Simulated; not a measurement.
# BaZrO3: what the settings do to the optical spectrum

How far do the settings move the optical read-outs of BaZrO3?

Calculated with an electronic-structure code; DFT, PBE, plane-wave PAW, default files, scalar-relativistic, independent-particle optical response without local fields.

In doubt: masses and optical values from hybrid runs of this build are listed as unsure, which bears on optical spectra.

### Step 1. The starting structure

The structure is cubic, space group Pm-3m (No. 221). Conventional cell: a = 4.191 Å, b = 4.191 Å, c = 4.191 Å, α = 90.00°, β = 90.00°, γ = 90.00°. Nearest to Ba lie 12 O at 2.96 Å. Zr has 6 O at 2.10 Å nearest. O has 2 Zr at 2.10 Å and 4 Ba at 2.96 Å nearest. Farther neighbours and most contacts between anions are not listed.

### Step 2. Spectrum

The spectrum is a sum over vertical transitions between filled and empty bands at the fixed density, so many empty bands are needed.

input.yaml

```yaml
crystal:
  lattice:
    - [4.19134, 0.0, 0.0]
    - [0.0, 4.19134, 0.0]
    - [0.0, 0.0, 4.19134]
  atoms:
    - { symbol: Ba, position: [0.0, 0.0, 0.0] }
    - { symbol: Zr, position: [0.5, 0.5, 0.5] }
    - { symbol: O, position: [0.5, 0.5, 0.0] }
    - { symbol: O, position: [0.5, 0.0, 0.5] }
    - { symbol: O, position: [0.0, 0.5, 0.5] }
kpoints:
  mp_grid: { grid: [5, 5, 5] }
scf:
  occupations: { method: fixed }
hamiltonian:
  xc: pbe
  pseudopotentials: { kind: paw }
output:
  optics:
    e_range: [0, 20]
    de: 0.05
    sigma: 0.1
    nscf_kmesh: { grid: [6, 6, 6] }
    bands: { spectra_wanted_up_to: 20 }
```

On the command line:

```
$ dft run input.yaml --threads 4 --pin off --max-ram 8192MiB --backend cpu --events-out ev --progress --plain --runs-dir out
```

Numbers of over 12 decimals in the logs are rounded to 6 here.

The log of the run:

```text
[...]
Crystal: 5 atoms, lattice volume = 73.631 Å³
Basis set: ecut = 420 eV, 1419 PW (Γ)
Bands: 25, of which v1, the nominal top of the filled ones, is band 20 counted from 1 (19 counted from 0)
[...]
Space group: Pm-3m (ITA 221), of the structure as read, at distance tolerance 4.2e-5 Å
k-points: 10 of 125
[...]
preconditioner: auto → Resta (q_TF=auto, 2.464 Å⁻¹)  ε∞=3.7  [insulator: Δε(μ)=3.333 eV  Ē_g=16.142 eV  n_scr=18 (ndim 8)  ℏωp=26.7 eV  f_vac=0.000  ε∞_Penn≈3.7]
[...]
SCF 1 converged in 10 iterations: F = -11844.669869 eV  dr2 = 7.68e-14
[...]
SCF converged after 10 iterations
Free energy (F): -11844.669869 eV
[...]
Fermi energy:    9.724840 eV
[...]
(head of the table of spectra)
# eps_inf(xx yy zz) = 4.985814 4.985814 4.985814
# eps_inf_bands = all
# eps_inf_summed_bands(xx yy zz) = 4.918994 4.918994 4.918994
# eps_inf_completed(xx yy zz) = 4.985814 4.985814 4.985814
# k_sum = mesh_cells
# eps2_relative_error = 0.0012
# eps_inf_relative_error = 0.0039
# f_sum_n_eff(xx yy zz) = 29.122111 29.122111 29.122111 of n_electrons = 40.000000
# f_sum_n_eff_momentum_only(xx yy zz) = 27.020003 27.020003 27.020003
# n_bands = 60
# n_bands_set_by = photon_energy
# valid_up_to_ev = 28.270351
# evaluated_top_ev = 78.400000
# all_electron_strengths = true
# band_completion = completed
# lanczos_steps = 7
# wanted_up_to_ev = 20.000000
# change_inside_cells = 0.0009 (estimated)
```

The job ended after 6.1 s (4 threads of AMD EPYC 9R45, shared host; peak memory 1 GiB; 23 s of CPU time).

This step gave:

| Property | Result |
| --- | --- |
| electronic dielectric constant ε∞, mean over x, y and z (by symmetry where fewer were run) | 4.986 |
| absorption onset, first axis (α over 10⁴ cm⁻¹, or the direct gap if that lies higher) | 3.490 eV |
| main peak of Im epsilon, first axis | 6.288 eV |
| centre of weight of the strongest loss peak in the window | 12.74 eV |
| photocurrent from vertical transitions in a film 500 nm thick on a perfect mirror (two passes), AM1.5G, no front reflection, all carriers collected | 0.4452 mA/cm² |
| least direct gap on the mesh | 3.435 eV |
| bands summed | 60 |
| spectra valid up to | 28.27 eV |
| program's estimate of the k-sum error in Im epsilon | 0.12 % |
| electrons in the f-sum | 29.12 |

The Im ε, any direction has structure finer than the step of the table below, so its rows give means over 1 eV, whole bins alone (the curve runs from 0 to 20 eV). Peaks (eV: height): 6.3: 9.44, 8.0: 8.03, 9.4: 7.19, 19.0: 4.70.

Table of Im ε, any direction by photon energy; means over each step:

```
photon energy (eV)  Im ε, any direction
                 2                    0
                 3               0.0113
                 4                 1.05
                 5                 3.62
                 6                 6.78
                 7                 3.37
                 8                 5.89
                 9                 5.38
                10                 5.57
                11                 2.76
                12                 1.39
                13                0.927
                14                0.902
                15                0.731
                16                 1.86
                17                 2.85
                18                 3.68
                19                 3.34
```

### Step 3. Base functional on a coarse mesh, 4×4×4

A hybrid is affordable only on a coarse mesh and without interpolation, so the base functional is run as a yardstick in that way too.

input.yaml, the sections that differ from step 2:

```yaml
kpoints:
  mp_grid: { grid: [3, 3, 3] }
scf:
  occupations: { method: fixed }
  n_extra_bands: 18
output:
  optics:
    e_range: [0, 12]
    de: 0.05
    sigma: 0.2
    nscf_kmesh: { grid: [4, 4, 4] }
    kdotp_interpolation: "off"
    bands: scf
# crystal, hamiltonian: as in step 2
```

The log of the run:

```text
[...]
Crystal: 5 atoms, lattice volume = 73.631 Å³
Basis set: ecut = 420 eV, 1419 PW (Γ)
Bands: 38, of which v1, the nominal top of the filled ones, is band 20 counted from 1 (19 counted from 0)
[...]
k-points: 4 of 27
[...]
SCF 1 converged in 10 iterations: F = -11844.601335 eV  dr2 = 1.87e-12
[...]
SCF converged after 10 iterations
Free energy (F): -11844.601335 eV
[...]
Fermi energy:    9.648568 eV
[...]
(head of the table of spectra)
# eps_inf(xx yy zz) = 4.716869 4.716869 4.716869
# eps_inf_bands = summed_by_request
# eps_inf_summed_bands(xx yy zz) = 4.716869 4.716869 4.716869
# k_sum = mesh_points (output.optics.kdotp_interpolation: off)
# eps_inf_relative_error = 0.0759
# f_sum_n_eff(xx yy zz) = 20.725721 20.725721 20.725721 of n_electrons = 40.000000
# f_sum_n_eff_momentum_only(xx yy zz) = 19.908093 19.908093 19.908093
# n_bands = 38
# valid_up_to_ev = 10.396034
# loss_band_truncation_warned_of = loss_summed_bands_xx loss_summed_bands_yy loss_summed_bands_zz
# evaluated_top_ev = 60.200000
# all_electron_strengths = true
```

The job ended after 0.99 s (4 threads; peak memory 0.47 GiB).

Read-outs, printed or worked out from the files:

```
electronic dielectric constant ε∞, mean over x, y and z (by symmetry where fewer were run) : 4.717
least direct gap on the mesh                                                               : 3.403 eV
bands summed                                                                               : 38
spectra valid up to                                                                        : 10.40 eV
electrons in the f-sum                                                                     : 20.73
```

The sum runs over mesh points 0.37 Å⁻¹ apart with no interpolation, so peaks are partly noise of the mesh and static values carry its error.

The runs together. The Im ε by photon energy; read off at these points:

```
photon energy (eV)  base run  base functional on a coarse mesh, 4×4×4
               2.0         0                                        0
               3.0         0                                  0.00808
               4.0     0.997                                     1.83
               5.0      3.61                                     1.74
               5.8      5.47                                     10.0
               6.0      6.17                                     6.90
               6.3      9.44                                     5.39
               7.0      2.65                                     3.80
               7.8      6.58                                     12.1
               8.0      8.03                                     7.14
               9.0      4.77                                     7.00
               9.4      7.19                                     6.63
              10.0      5.49                                     4.81
              11.0      2.54                                        -
              12.0      1.22                                        -
              13.0     0.982                                        -
              14.0      1.02                                        -
              15.0     0.602                                        -
              16.0      2.01                                        -
              17.0      2.90                                        -
              18.0      3.41                                        -
              19.0      4.70                                        -
              20.0      1.34                                        -
```

ε∞ goes from 4.99 to 4.72 and the least direct gap goes from 3.43 to 3.40 eV, in 16 % of the base run's time. The lines are 0.2 eV wide here and 0.1 eV there, which moves peaks by itself. This run lacks the estimate for the higher bands; the summed bands alone gave 4.92 in the other.

### Step 4. Hybrid HSE06

With a share of exact exchange the empty bands move up; the electron-hole attraction is still left out at this level.

This step: DFT, HSE06, plane-wave PAW, default files, scalar-relativistic, independent-particle optical response without local fields.

Edit input.yaml of step 3 so:

```diff
@@ -17,3 +17,3 @@
 hamiltonian:
-  xc: pbe
+  xc: hse06
   pseudopotentials: { kind: paw }
@@ -25,3 +25,2 @@
     nscf_kmesh: { grid: [4, 4, 4] }
-    kdotp_interpolation: "off"
     bands: scf
```

The log of the run:

```text
[...]
Crystal: 5 atoms, lattice volume = 73.631 Å³
Basis set: ecut = 420 eV, 1419 PW (Γ)
Bands: 38, of which v1, the nominal top of the filled ones, is band 20 counted from 1 (19 counted from 0)
[...]
k-points: 4 of 27
[...]
SCF 3 converged in 6 iterations: F = -11851.425488 eV  dr2 = 7.40e-12
[...]
SCF 4 converged in 3 iterations: F = -11851.425488 eV  dr2 = 4.88e-12
[...]
Free energy (F): -11851.425488 eV
[...]
Fermi energy:    8.537337 eV
[...]
(head of the table of spectra)
# eps_inf(xx yy zz) = 3.710687 3.710687 3.710687
# eps_inf_bands = summed_by_request
# eps_inf_summed_bands(xx yy zz) = 3.710687 3.710687 3.710687
# k_sum = mesh_points (a hybrid's exchange is known at the k-points alone)
# f_sum_n_eff(xx yy zz) = 23.292216 23.292216 23.292216 of n_electrons = 40.000000
# f_sum_n_eff_momentum_only(xx yy zz) = 17.869248 17.869248 17.869248
# n_bands = 38
# valid_up_to_ev = 11.052774
# evaluated_top_ev = 65.350000
# all_electron_strengths = true
```

The job ended after 83 s (4 threads; peak memory 0.95 GiB).

Read-outs, printed or worked out from the files:

- electronic dielectric constant ε∞, mean over x, y and z (by symmetry where fewer were run): 3.711
- least direct gap on the mesh: 4.967 eV
- spectra valid up to: 11.05 eV
- electrons in the f-sum: 23.29

The sum runs over mesh points 0.37 Å⁻¹ apart with no interpolation, so peaks are partly noise of the mesh and static values carry its error.

The runs together. Table of Im ε by photon energy; read off at these points:

```
photon energy (eV)  yardstick  hybrid HSE06
             2.750          0             0
             3.000    0.00808             0
             3.250      0.269             0
             3.500      0.887             0
             3.750       1.89             0
             4.000       1.83             0
             4.150       2.22             0
             4.250       1.91             0
             4.500      0.393       0.00136
             4.750       1.83        0.0983
             5.000       1.74         0.393
             5.250       2.90          1.10
             5.500       8.30          1.18
             5.750       10.3          1.91
             6.000       6.90         0.442
             6.250       5.36         0.873
             6.500       4.27          1.33
             6.750       3.37          1.21
             7.000       3.80          4.30
             7.250       3.13          7.83
             7.400       4.57          8.38
             7.500       5.96          7.94
             7.750       11.5          4.95
             7.800       12.1          4.55
             8.000       7.14          4.28
             8.250       3.73          3.63
             8.500       3.52          3.61
             8.750       4.20          2.58
             9.000       7.00          2.57
             9.200       8.70          5.04
             9.250       8.48          5.52
             9.500       5.53          8.56
             9.600       4.81          9.20
             9.750       4.06          6.66
            10.000       4.81          3.64
            10.250       3.14          3.04
```

Against “base functional on a coarse mesh, 4×4×4”: ε∞ goes from 4.72 to 3.71 and the least direct gap goes from 3.40 to 4.97 eV, at 84 times that run's time.

### Step 5. Functional LDA

The cell stays as it is, so only the potential changes with the functional.

This step: DFT, LDA, plane-wave PAW, default files, scalar-relativistic, independent-particle optical response without local fields.

Edit input.yaml of step 4 so:

```diff
@@ -12,8 +12,7 @@
 kpoints:
-  mp_grid: { grid: [3, 3, 3] }
+  mp_grid: { grid: [5, 5, 5] }
 scf:
   occupations: { method: fixed }
-  n_extra_bands: 18
 hamiltonian:
-  xc: hse06
+  xc: lda
   pseudopotentials: { kind: paw }
@@ -21,6 +20,6 @@
   optics:
-    e_range: [0, 12]
+    e_range: [0, 20]
     de: 0.05
-    sigma: 0.2
-    nscf_kmesh: { grid: [4, 4, 4] }
-    bands: scf
+    sigma: 0.1
+    nscf_kmesh: { grid: [6, 6, 6] }
+    bands: { spectra_wanted_up_to: 20 }
```

The log of the run:

```text
[...]
Crystal: 5 atoms, lattice volume = 73.631 Å³
Basis set: ecut = 420 eV, 1419 PW (Γ)
Bands: 25, of which v1, the nominal top of the filled ones, is band 20 counted from 1 (19 counted from 0)
[...]
k-points: 10 of 125
[...]
SCF 1 converged in 9 iterations: F = -11532.352202 eV  dr2 = 1.64e-13
[...]
SCF converged after 9 iterations
Free energy (F): -11532.352202 eV
[...]
Fermi energy:    9.336966 eV
[...]
(head of the table of spectra)
# eps_inf(xx yy zz) = 5.108964 5.108964 5.108964
# eps_inf_bands = all
# eps_inf_summed_bands(xx yy zz) = 5.042503 5.042503 5.042503
# eps_inf_completed(xx yy zz) = 5.108964 5.108964 5.108964
# k_sum = mesh_cells
# eps2_relative_error = 0.0011
# eps_inf_relative_error = 0.0039
# f_sum_n_eff(xx yy zz) = 29.149693 29.149693 29.149693 of n_electrons = 40.000000
# f_sum_n_eff_momentum_only(xx yy zz) = 27.157102 27.157102 27.157102
# n_bands = 60
# n_bands_set_by = photon_energy
# valid_up_to_ev = 28.015184
# evaluated_top_ev = 78.000000
# all_electron_strengths = true
# band_completion = completed
# lanczos_steps = 7
# wanted_up_to_ev = 20.000000
# change_inside_cells = 0.0008 (estimated)
```

The job ended after 6.1 s (4 threads; peak memory 1 GiB; 22 s of CPU time).

This step gave:

```
electronic dielectric constant ε∞, mean over x, y and z (by symmetry where fewer were run)                                                          : 5.109
absorption onset, first axis (α over 10⁴ cm⁻¹, or the direct gap if that lies higher)                                                               : 3.378 eV
main peak of Im epsilon, first axis                                                                                                                 : 6.230 eV
photocurrent from vertical transitions in a film 500 nm thick on a perfect mirror (two passes), AM1.5G, no front reflection, all carriers collected : 0.6475 mA/cm²
least direct gap on the mesh                                                                                                                        : 3.322 eV
bands summed                                                                                                                                        : 60
spectra valid up to                                                                                                                                 : 28.02 eV
program's estimate of the k-sum error in Im epsilon                                                                                                 : 0.11 %
electrons in the f-sum                                                                                                                              : 29.15
```

The Im ε has structure finer than the step of the table below, so its rows give means over 0.5 eV, whole bins alone (the curve runs from 0 to 20 eV). Peaks (eV: height): base run 6.30: 9.44, 8.00: 8.03, 9.40: 7.19, 19.00: 4.70; functional LDA 6.25: 9.69, 8.00: 7.46, 9.40: 7.15, 18.90: 4.57.

The runs together. The Im ε by photon energy; means over each step:

```
photon energy (eV)  base run  functional LDA
               2.5         0               0
               3.0    2.2e-5         0.00140
               3.5     0.189           0.330
               4.0     0.961            1.21
               4.5      2.32            2.63
               5.0      3.60            3.87
               5.5      4.89            5.18
               6.0      6.70            7.37
               6.5      6.71            6.25
               7.0      2.80            2.85
               7.5      3.69            3.99
               8.0      7.22            6.78
               8.5      4.58            4.68
               9.0      5.02            4.95
               9.5      6.83            6.88
              10.0      5.58            5.70
              10.5      3.97            4.12
              11.0      2.64            2.74
              11.5      2.05            2.11
              12.0      1.27            1.35
              12.5      1.17            1.23
              13.0     0.907           0.989
              13.5     0.777           0.950
              14.0     0.993           0.992
              14.5     0.702           0.670
              15.0     0.663           0.874
              15.5      1.14            1.52
              16.0      1.96            2.09
              16.5      2.36            2.55
              17.0      2.83            2.96
              17.5      3.51            3.56
              18.0      3.58            3.43
              18.5      3.56            3.34
              19.0      3.87            3.58
              19.5      1.93            1.61
```

ε∞ goes from 4.99 to 5.11, the least direct gap goes from 3.43 to 3.32 eV, the onset goes from 3.49 to 3.38 eV and the main peak goes from 6.29 to 6.23 eV, at about the same cost.

[end of part 1 of 2]

[Logs are printed without paths, hosts, clocks, repeated set-up lines and the standing remarks that a program may print on its own settings, such as how far it seeks lower states.]

[Hosts, paths, dates, database ids (printed as entryN), source tags and the programs' standing remarks are cut or masked in the printed files.]
